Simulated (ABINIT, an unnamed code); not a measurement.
# CaO (Fm-3m): G0W0 with ABINIT, start to end, part 2 of 3

How does a plane-wave GW calculation on CaO (Fm-3m) run from the first input to the gap?

ABINIT 10.8.3.22 (patched build); PBE and many-body steps on it, plane waves. Known limits of the many-body steps: not at the basis limit; coarse k mesh.

So far. Step 2 (Ground state): The gap is indirect, with the least direct gap 0.37 eV higher.

### 3. Bands along the symmetry lines

Level of this step: DFT, PBE, plane waves, norm-conserving pseudopotentials (ABINIT).

The cheap functional maps the bands first; the places of the edges decide which points the dearer methods must see.

Input file run.abi:

```
acell 3*1.0 Angstrom
rprim 
  -0.000000000000 2.403555696000 2.403555696000
  2.403555696000 -0.000000000000 2.403555696000
  2.403555696000 2.403555696000 -0.000000000000
ntypat 2
znucl 20 8
natom 2
typat 1 2
xred 
  0.000000000000 0.000000000000 0.000000000000
  0.500000000000 0.500000000000 0.500000000000
pp_dirpath "pseudos"
pseudos "Ca.upf, O.upf"
ecut 36
iscf -2
irdden 1
kptopt 0
nkpt 50
kpt 
  0.00000000 0.00000000 0.00000000
  0.06250000 0.00000000 0.06250000
  0.12500000 0.00000000 0.12500000
  0.18750000 0.00000000 0.18750000
  0.25000000 0.00000000 0.25000000
  0.31250000 0.00000000 0.31250000
  0.37500000 0.00000000 0.37500000
  0.43750000 0.00000000 0.43750000
  0.50000000 0.00000000 0.50000000
  0.51562500 0.03125000 0.51562500
  0.53125000 0.06250000 0.53125000
  0.54687500 0.09375000 0.54687500
  0.56250000 0.12500000 0.56250000
  0.57812500 0.15625000 0.57812500
  0.59375000 0.18750000 0.59375000
  0.60937500 0.21875000 0.60937500
  0.62500000 0.25000000 0.62500000
  0.37500000 0.37500000 0.75000000
  0.32812500 0.32812500 0.65625000
  0.28125000 0.28125000 0.56250000
  0.23437500 0.23437500 0.46875000
  0.18750000 0.18750000 0.37500000
  0.14062500 0.14062500 0.28125000
  0.09375000 0.09375000 0.18750000
  0.04687500 0.04687500 0.09375000
  0.00000000 0.00000000 0.00000000
  0.06250000 0.06250000 0.06250000
  0.12500000 0.12500000 0.12500000
  0.18750000 0.18750000 0.18750000
  0.25000000 0.25000000 0.25000000
  0.31250000 0.31250000 0.31250000
  0.37500000 0.37500000 0.37500000
  0.43750000 0.43750000 0.43750000
  0.50000000 0.50000000 0.50000000
  0.50000000 0.46875000 0.53125000
  0.50000000 0.43750000 0.56250000
  0.50000000 0.40625000 0.59375000
  0.50000000 0.37500000 0.62500000
  0.50000000 0.34375000 0.65625000
  0.50000000 0.31250000 0.68750000
  0.50000000 0.28125000 0.71875000
  0.50000000 0.25000000 0.75000000
  0.50000000 0.21875000 0.71875000
  0.50000000 0.18750000 0.68750000
  0.50000000 0.15625000 0.65625000
  0.50000000 0.12500000 0.62500000
  0.50000000 0.09375000 0.59375000
  0.50000000 0.06250000 0.56250000
  0.50000000 0.03125000 0.53125000
  0.50000000 0.00000000 0.50000000
istwfk *1
nband 15
nbdbuf 2
tolwfr 1e-08
nstep 40
prtwf 0
prtvol 0
indata_prefix "in"
outdata_prefix "out"
tmpdata_prefix "tmp"
```

Command:

```bash
abinit run.abi > log
```

Numbers of over 12 decimals in the logs are rounded to 6 here.

The log of the run:

```text
.Version 10.8.3.22 of ABINIT. v10.8.2 released Aug 2026.

 Symmetries : space group Fm -3 m (#225); Bravais cF (face-center cubic)
[... echo of the input left out ...]
== DATASET  1 ==================================================================
-   mpi_nproc: 1, omp_nthreads: -1 (-1 if OMP is not activated)

--- !DatasetInfo
iteration_state: {dtset: 1, }
dimensions: {natom: 2, nkpt: 50, mband: 15, nsppol: 1, nspinor: 1, nspden: 1, mpw: 1964, }
cutoff_energies: {ecut:  36.0, pawecutdg:  -1.0, }
electrons: {nelect:   1.60000000E+01, charge:   0.00000000E+00, occopt:   1.00000000E+00, tsmear:   1.00000000E-02, }

 Real(R)+Recip(G) space primitive vectors, cartesian coordinates (Bohr,Bohr^-1):
 R(1)=  0.0000000  4.5420620  4.5420620  G(1)= -0.1100822  0.1100822  0.1100822
 R(2)=  4.5420620  0.0000000  4.5420620  G(2)=  0.1100822 -0.1100822  0.1100822
 R(3)=  4.5420620  4.5420620  0.0000000  G(3)=  0.1100822  0.1100822 -0.1100822
 Unit cell volume ucvol=  1.8740845E+02 bohr^3
 Angles (23,13,12)=  6.00000000E+01  6.00000000E+01  6.00000000E+01 degrees

 getcut: wavevector=  0.0000  0.0000  0.0000  ngfft=  36  36  36
         ecut(hartree)=     36.000   => boxcut(ratio)=   2.07500

--- Pseudopotential description ------------------------------------------------
- Ca Generated using ONCVPSP code by D. R. Hamann
- 20.00000  10.00000  171031                  znucl, zion, pspdat
12 -101130 2 -1 1766                          pspcod,pspxc,lmax,lloc,mmax
     nproj     2     2     2
  pspatm : epsatm=   12.33471919
         --- l  ekb(1:nproj) -->
             0   10.063789    0.972391
             1    3.049878    0.471799
             2   -3.406671   -1.078890
 pspatm: atomic psp has been read  and splines computed

- O Generated using ONCVPSP code by D. R. Hamann
-  8.00000   6.00000  171031                  znucl, zion, pspdat
12 -101130 2 -1 936                           pspcod,pspxc,lmax,lloc,mmax
     nproj     2     2     1
  pspatm : epsatm=    6.19545534
         --- l  ekb(1:nproj) -->
[...]
2   -1.331955
 pspatm: atomic psp has been read  and splines computed

--------------------------------------------------------------------------------

================================================================================
 prteigrs : about to open file out_EIG
 Non-SCF case, kpt    1 (  0.00000  0.00000  0.00000), residuals and eigenvalues=
  1.59E-09  1.57E-09  5.35E-09  5.32E-09  1.79E-09  2.48E-09  3.73E-09  5.30E-09
  1.18E-09  3.89E-09  7.55E-09  5.01E-09  5.93E-09  7.63E-09  7.58E-09
 -1.1967E+00 -4.8954E-01 -4.8954E-01 -4.8954E-01 -3.8130E-01  1.8724E-01
  1.8724E-01  1.8724E-01  3.6161E-01  4.1644E-01  4.1644E-01  4.1644E-01
[...]
Non-SCF case, kpt    2 (  0.06250  0.00000  0.06250), residuals and eigenvalues=
  1.49E-09  5.21E-09  1.70E-09  6.99E-09  2.52E-09  2.30E-09  1.38E-09  2.87E-09
[...]
1.70E-09  2.01E-09  6.07E-09  8.30E-09  3.92E-09  8.56E-09  8.49E-09  8.42E-09
  4.95E-09  8.60E-09  9.21E-09  4.11E-09  9.13E-09  7.48E-09  1.38E-08
[...]
Non-SCF case, kpt   49 (  0.50000  0.03125  0.53125), residuals and eigenvalues=
[...]
Non-SCF case, kpt   50 (  0.50000  0.00000  0.50000), residuals and eigenvalues=
[...]
-1.1918E+00 -5.1143E-01 -4.9783E-01 -4.9783E-01 -3.7264E-01  1.3955E-01
  1.7351E-01  1.7351E-01  3.2181E-01  4.8307E-01  5.1393E-01  5.3715E-01
[...]
--- !ResultsGS
iteration_state: {dtset: 1, }
comment   : Summary of ground state results
lattice_vectors:
- [ -0.0000000,   4.5420620,   4.5420620, ]
- [  4.5420620,  -0.0000000,   4.5420620, ]
- [  4.5420620,   4.5420620,  -0.0000000, ]
lattice_lengths: [   6.42345,    6.42345,    6.42345, ]
lattice_angles: [ 60.000,  60.000,  60.000, ] # degrees, (23, 13, 12)
lattice_volume:   1.8740845E+02
convergence: {deltae:  0.000E+00, res2:  0.000E+00, residm:  9.864E-09, diffor:  0.000E+00, }
etotal    :  -5.53868824E+01
entropy   :   0.00000000E+00
fermie    :   1.87243462E-01
cartesian_stress_tensor: null
pressure_GPa: null
xred      :
- [  0.0000E+00,   0.0000E+00,   0.0000E+00, Ca]
- [  5.0000E-01,   5.0000E-01,   5.0000E-01,  O]
cartesian_forces: null
force_length_stats: {min: null, max: null, mean: null, }

 Integrated electronic density in atomic spheres:
 ------------------------------------------------
 Atom  Sphere_radius  Integrated_density
[...]
================================================================================

 ----iterations are completed or convergence reached----

 Mean square residual over all n,k,spin=   48.487E-10; max=  98.636E-10
 reduced coordinates (array xred) for    2 atoms
       0.000000000000      0.000000000000      0.000000000000
       0.500000000000      0.500000000000      0.500000000000

 cartesian coordinates (angstrom) at end:
    1      0.000000     0.000000     0.000000
    2      2.403556     2.403556     2.403556
 length scales=  1.889726125908  1.889726125908  1.889726125908 bohr
              =  1.000000000000  1.000000000000  1.000000000000 angstroms
 prteigrs : about to open file out_EIG
 Eigenvalues (hartree) for nkpt=  50  k points:
 kpt#   1, nband= 15, wtk=  1.00000, kpt=  0.0000  0.0000  0.0000 (reduced coord)
[...]
kpt#   2, nband= 15, wtk=  1.00000, kpt=  0.0625  0.0000  0.0625 (reduced coord)
[...]
kpt#   3, nband= 15, wtk=  1.00000, kpt=  0.1250  0.0000  0.1250 (reduced coord)
[...]
kpt#  49, nband= 15, wtk=  1.00000, kpt=  0.5000  0.0313  0.5313 (reduced coord)
  -1.19183   -0.51130   -0.49812   -0.49796   -0.37209    0.13964    0.17214    0.17269
   0.32392    0.48401    0.51516    0.53300    0.53716    0.60467    0.68239
 kpt#  50, nband= 15, wtk=  1.00000, kpt=  0.5000  0.0000  0.5000 (reduced coord)
  -1.19183   -0.51143   -0.49783   -0.49783   -0.37264    0.13955    0.17351    0.17351
   0.32181    0.48307    0.51393    0.53715    0.53715    0.60083    0.68220

== END DATASET(S) ==============================================================
================================================================================

 -outvars: echo values of variables after computation  --------
            nband          15
             nkpt          50
          spgroup         225
 [... the other variables as echoed above ...]

 Calculation completed.
```

This step gave:

```yaml
gap: 3.662 eV
k_of_the_valence_top: 0, 0, 0
k_of_the_conduction_bottom: 0.5, 0, 0.5
least_direct_gap: 4.035 eV
```

The gap is 3.662 eV, as in the run before at this level.

Electronic bands along the path, in eV, zero at the top of the highest filled band; v1 is the highest filled band, c1 the lowest empty one:

```
    point      v4     v3     v2     v1    c1    c2    c3    c4
        Γ  -15.47   0.00   0.00   0.00  4.74  6.24  6.24  6.24
  halfway  -14.95  -1.67  -0.30  -0.30  4.72  6.63  8.06  8.06
        X  -15.24  -1.30  -0.37  -0.37  3.66  8.05  8.89  9.52
  halfway  -15.12  -1.28  -0.69  -0.50  4.09  8.24  8.93  9.14
        U  -14.87  -1.33  -1.20  -0.78  5.15  7.99  8.56  9.04
jump to K  -14.87  -1.33  -1.20  -0.78  5.15  7.99  8.56  9.04
  halfway  -14.71  -1.80  -0.92  -0.55  6.11  7.05  7.21  8.04
        Γ  -15.47   0.00   0.00   0.00  4.74  6.24  6.24  6.24
  halfway  -14.81  -1.52  -0.65  -0.65  6.26  6.87  7.19  7.19
        L  -14.30  -2.62  -1.19  -1.19  7.05  8.35  8.35  8.52
  halfway  -14.57  -2.03  -1.12  -1.04  6.75  6.83  8.75  8.94
        W  -14.86  -1.27  -1.05  -1.05  6.32  6.32  8.39  9.53
  halfway  -15.04  -1.25  -0.84  -0.66  4.49  8.28  8.30  9.41
        X  -15.24  -1.30  -0.37  -0.37  3.66  8.05  8.89  9.52
```

The electronic bands as a text plot (rows in eV, shown from -8.0 to 7.7 only):

```
    7.4 |+   +  +++        +  +++++   ++    +++     ++      +
    6.8 |  ++ ++            ++  +++++    ++++++++++++++++  +
    6.1 |++  +             +  +++++++++++++++            +++
    5.4 |  +++            +        ++    ++                 +
    4.8 |++   ++         +           ++++                    +
    4.1 |       +++    ++                                     ++
    3.5 |          ++++                                         +
    2.8 |
    2.2 |
    1.5 |
    0.9 |
    0.2 |****                        ****
   -0.5 | *  **************   ********  *****                ****
   -1.1 |  ***     ****************        * ********************
   -1.8 |     *****        ******           ***       ***
   -2.4 |                                      *******
   -3.1 |
   -3.7 |
   -4.4 |
   -5.0 |
   -5.7 |
   -6.4 |
   -7.0 |
   -7.7 |
         Γ           X  U|K            Γ         L        W     X
```

### 4. Empty states on the mesh, 4×4×4 mesh, 37 bands

The sums over transitions need many empty states on a uniform mesh; this step solves for them.

Input file run.abi:

```
acell 3*1.0 Angstrom
rprim 
  -0.000000000000 2.403555696000 2.403555696000
  2.403555696000 -0.000000000000 2.403555696000
  2.403555696000 2.403555696000 -0.000000000000
ntypat 2
znucl 20 8
natom 2
typat 1 2
xred 
  0.000000000000 0.000000000000 0.000000000000
  0.500000000000 0.500000000000 0.500000000000
pp_dirpath "pseudos"
pseudos "Ca.upf, O.upf"
ecut 36
ngkpt 4 4 4
nshiftk 1
shiftk 0 0 0
kptopt 1
chksymbreak 0
iscf -2
irdden 1
istwfk *1
nband 37
nbdbuf 4
tolwfr 1e-09
nstep 60
prtvol 0
indata_prefix "in"
outdata_prefix "out"
tmpdata_prefix "tmp"
```

Command:

```bash
abinit run.abi > log
```

The log of the run:

```text
.Version 10.8.3.22 of ABINIT. v10.8.2 released Aug 2026.

 Symmetries : space group Fm -3 m (#225); Bravais cF (face-center cubic)
[... echo of the input left out ...]
== DATASET  1 ==================================================================
-   mpi_nproc: 1, omp_nthreads: -1 (-1 if OMP is not activated)

--- !DatasetInfo
iteration_state: {dtset: 1, }
dimensions: {natom: 2, nkpt: 8, mband: 37, nsppol: 1, nspinor: 1, nspden: 1, mpw: 1964, }
cutoff_energies: {ecut:  36.0, pawecutdg:  -1.0, }
electrons: {nelect:   1.60000000E+01, charge:   0.00000000E+00, occopt:   1.00000000E+00, tsmear:   1.00000000E-02, }

 Real(R)+Recip(G) space primitive vectors, cartesian coordinates (Bohr,Bohr^-1):
 R(1)=  0.0000000  4.5420620  4.5420620  G(1)= -0.1100822  0.1100822  0.1100822
 R(2)=  4.5420620  0.0000000  4.5420620  G(2)=  0.1100822 -0.1100822  0.1100822
 R(3)=  4.5420620  4.5420620  0.0000000  G(3)=  0.1100822  0.1100822 -0.1100822
 Unit cell volume ucvol=  1.8740845E+02 bohr^3
 Angles (23,13,12)=  6.00000000E+01  6.00000000E+01  6.00000000E+01 degrees

 getcut: wavevector=  0.0000  0.0000  0.0000  ngfft=  36  36  36
         ecut(hartree)=     36.000   => boxcut(ratio)=   2.07500

--- Pseudopotential description ------------------------------------------------
- Ca Generated using ONCVPSP code by D. R. Hamann
- 20.00000  10.00000  171031                  znucl, zion, pspdat
12 -101130 2 -1 1766                          pspcod,pspxc,lmax,lloc,mmax
     nproj     2     2     2
  pspatm : epsatm=   12.33471919
         --- l  ekb(1:nproj) -->
             0   10.063789    0.972391
             1    3.049878    0.471799
             2   -3.406671   -1.078890
 pspatm: atomic psp has been read  and splines computed

- O Generated using ONCVPSP code by D. R. Hamann
-  8.00000   6.00000  171031                  znucl, zion, pspdat
12 -101130 2 -1 936                           pspcod,pspxc,lmax,lloc,mmax
     nproj     2     2     1
  pspatm : epsatm=    6.19545534
         --- l  ekb(1:nproj) -->
[...]
2   -1.331955
 pspatm: atomic psp has been read  and splines computed

--------------------------------------------------------------------------------

================================================================================
 prteigrs : about to open file out_EIG
 Non-SCF case, kpt    1 (  0.00000  0.00000  0.00000), residuals and eigenvalues=
  9.59E-10  1.50E-10  3.27E-10  2.22E-10  5.32E-11  1.04E-10  4.12E-10  1.20E-10
  3.30E-11  1.74E-10  3.95E-10  2.53E-10  1.71E-10  4.24E-10  6.13E-10  1.45E-10
  4.62E-10  3.09E-10  6.95E-11  5.16E-10  3.25E-10  1.70E-10  3.88E-10  5.74E-10
[...]
8.66E-10  9.30E-10  1.33E-09  8.11E-09  1.33E-04
 -1.1967E+00 -4.8954E-01 -4.8954E-01 -4.8954E-01 -3.8130E-01  1.8724E-01
  1.8724E-01  1.8724E-01  3.6161E-01  4.1644E-01  4.1644E-01  4.1644E-01
  4.7145E-01  4.7145E-01  7.3921E-01  1.0111E+00  1.0111E+00  1.0111E+00
  1.1962E+00  1.1962E+00  1.1962E+00  1.2151E+00  1.2151E+00  1.2158E+00
  1.2158E+00  1.2158E+00  1.5372E+00  1.7045E+00  1.7045E+00  1.7045E+00
  1.8502E+00  1.8502E+00  1.9506E+00  1.9506E+00  1.9506E+00  2.0000E+00
  2.3060E+00
 prteigrs : prtvol=0 or 1, do not print more k-points.

--- !ResultsGS
iteration_state: {dtset: 1, }
comment   : Summary of ground state results
lattice_vectors:
- [ -0.0000000,   4.5420620,   4.5420620, ]
- [  4.5420620,  -0.0000000,   4.5420620, ]
- [  4.5420620,   4.5420620,  -0.0000000, ]
lattice_lengths: [   6.42345,    6.42345,    6.42345, ]
lattice_angles: [ 60.000,  60.000,  60.000, ] # degrees, (23, 13, 12)
lattice_volume:   1.8740845E+02
convergence: {deltae:  0.000E+00, res2:  0.000E+00, residm:  9.811E-10, diffor:  0.000E+00, }
etotal    :  -5.53868824E+01
entropy   :   0.00000000E+00
fermie    :   1.87243462E-01
cartesian_stress_tensor: null
pressure_GPa: null
xred      :
- [  0.0000E+00,   0.0000E+00,   0.0000E+00, Ca]
- [  5.0000E-01,   5.0000E-01,   5.0000E-01,  O]
cartesian_forces: null
force_length_stats: {min: null, max: null, mean: null, }

 Integrated electronic density in atomic spheres:
 ------------------------------------------------
 Atom  Sphere_radius  Integrated_density
[...]
================================================================================

 ----iterations are completed or convergence reached----

 Mean square residual over all n,k,spin=   37.687E-11; max=  98.115E-11
 reduced coordinates (array xred) for    2 atoms
       0.000000000000      0.000000000000      0.000000000000
       0.500000000000      0.500000000000      0.500000000000

 cartesian coordinates (angstrom) at end:
    1      0.000000     0.000000     0.000000
    2      2.403556     2.403556     2.403556
 length scales=  1.889726125908  1.889726125908  1.889726125908 bohr
              =  1.000000000000  1.000000000000  1.000000000000 angstroms
 prteigrs : about to open file out_EIG
 Eigenvalues (hartree) for nkpt=   8  k points:
 kpt#   1, nband= 37, wtk=  0.01563, kpt=  0.0000  0.0000  0.0000 (reduced coord)
[...]
1.01111    1.01111    1.19620    1.19620    1.19620    1.21506    1.21506    1.21584
   1.21584    1.21584    1.53721    1.70455    1.70455    1.70455    1.85025    1.85025
   1.95063    1.95063    1.95063    1.99996    2.30603
 prteigrs : prtvol=0 or 1, do not print more k-points.

== END DATASET(S) ==============================================================
================================================================================

 -outvars: echo values of variables after computation  --------
            nband          37
             nkpt           8
          spgroup         225
 [... the other variables as echoed above ...]

 Calculation completed.
```

This step gave:

- gap: 3.662 eV
- k of the valence top: 0, 0, 0
- k of the conduction bottom: 0.5, 0.5, 0
- least direct gap: 4.035 eV
- k points computed: 8
- lowest point of the top converged band, above the valence top: 43.31 eV

On this mesh the gap is 3.662 eV.

### 5. Screening, 4×4×4 mesh, 33 bands, screening to 119.7 eV

The RPA dielectric matrix is built and inverted for each q.

This step: RPA screening on PBE, plane waves, norm-conserving pseudopotentials.

run.abi: that of step 4 with these lines changed.

```diff
@@ -20,10 +20,11 @@
 chksymbreak 0
-iscf -2
-irdden 1
 istwfk *1
-nband 37
-nbdbuf 4
-tolwfr 1e-09
-nstep 60
-prtvol 0
+occopt 1
+irdwfk 1
+optdriver 3
+nband 33
+ecuteps 4.4
+inclvkb 2
+awtr 1
+symchi 1
 indata_prefix "in"
```

Command:

```bash
abinit run.abi > log
```

The log of the run:

```text
.Version 10.8.3.22 of ABINIT. v10.8.2 released Aug 2026.

 Symmetries : space group Fm -3 m (#225); Bravais cF (face-center cubic)
[... echo of the input left out ...]
== DATASET  1 ==================================================================
-   mpi_nproc: 1, omp_nthreads: -1 (-1 if OMP is not activated)

--- !DatasetInfo
iteration_state: {dtset: 1, }
dimensions: {natom: 2, nkpt: 8, mband: 33, nsppol: 1, nspinor: 1, nspden: 1, mpw: 1964, }
cutoff_energies: {ecut:  36.0, pawecutdg:  -1.0, }
electrons: {nelect:   1.60000000E+01, charge:   0.00000000E+00, occopt:   1.00000000E+00, tsmear:   1.00000000E-02, }

 SCREENING: Calculation of the susceptibility and dielectric matrices

 Based on a program developped by R.W. Godby, V. Olevano, G. Onida, and L. Reining.
 Incorporated in ABINIT by V. Olevano, G.-M. Rignanese, and M. Torrent.
.Using double precision arithmetic ; gwpc =  8

[... cell and pseudopotentials left out ...]
--------------------------------------------------------------------------------

 ==== K-mesh for the wavefunctions ====
 Number of points in the irreducible wedge :     8
[... list of points left out ...]
 Together with 48 symmetry operations and time-reversal symmetry
 yields    64 points in the full Brillouin Zone.

 ==== Q-mesh for the screening function ====
 Number of points in the irreducible wedge :     8
[... list of points left out ...]
 Together with 48 symmetry operations and time-reversal symmetry
 yields    64 points in the full Brillouin Zone.

 setmesh: FFT mesh size selected  =    24x   24x   24
          total number of points  =        13824

 vcoul_init : cutoff-mode = AUXILIARY_FUNCTION
 q-points for optical limit:   1
     1)      0.000010    0.000020    0.000030

- screening: taking advantage of time-reversal symmetry
- Maximum band index for partially occupied states nbvw = 8
- Remaining bands to be divided among processors   nbcw = 25
- Number of bands treated by each node ~25

 Number of electrons calculated from density =   16.0000; Expected =   16.0000
 average of density, n =  0.085375
 r_s =    1.4088
 omega_plasma =   28.1852 [eV]

 calculating chi0 at frequencies [eV] :
  1    0.000000E+00    0.000000E+00
  2    0.000000E+00    2.818519E+01

--------------------------------------------------------------------------------
  q-point number  1        q = ( 0.000000, 0.000000, 0.000000) [r.l.u.]
--------------------------------------------------------------------------------
[... chi0 elements left out ...]
 For q-point:  0.000010 0.000020 0.000030
  dielectric constant =   3.6909
  dielectric constant without local fields =   4.0180

  Average fulfillment of the sum rule on Im[epsilon] for q-point    1 :     40.90  [%]
[... wings left out ...]
  q-point number  2        q = ( 0.250000, 0.000000, 0.000000) [r.l.u.]
--------------------------------------------------------------------------------
[... chi0 elements left out ...]
  Average fulfillment of the sum rule on Im[epsilon] for q-point    2 :     61.74  [%]

 [... 6 further q-points ...]
```

This step gave:

```
ε∞ with local fields, on this mesh, along the program's q direction : 3.691
the same without local fields                                       : 4.018
plasma frequency                                                    : 28.19 eV
plane waves in the screening matrix                                 : 65
```

Local fields lower ε∞ by 8 %. On a Γ-centred mesh this coarse the value itself is usually too large, while a short band sum pulls it down.

(Continued in part 3 of 3.)

[Paths, hosts, dates, memory and timing lines, banners, echoed tables and standing remarks are left out of the program output.]

[Logs are printed without paths, hosts, clocks, repeated set-up lines and the standing remarks that a program may print on its own settings, such as how far it seeks lower states.]

[Runs of the session that timed out or met a known fault of the program may be left out.]

[Hosts, paths, dates, database ids (printed as entryN), source tags and the programs' standing remarks are cut or masked in the printed files.]

[G0W0 gaps are taken among the corrected bands and points alone; a level outside them can change the order at an edge.]

[Where the unnamed code stands beside ABINIT at settings called matched, ABINIT's density can come from a denser mesh and the files from another edition; pairs whose starting gaps differed by over 0.03 eV were left out, so agreement reads better than it is.]
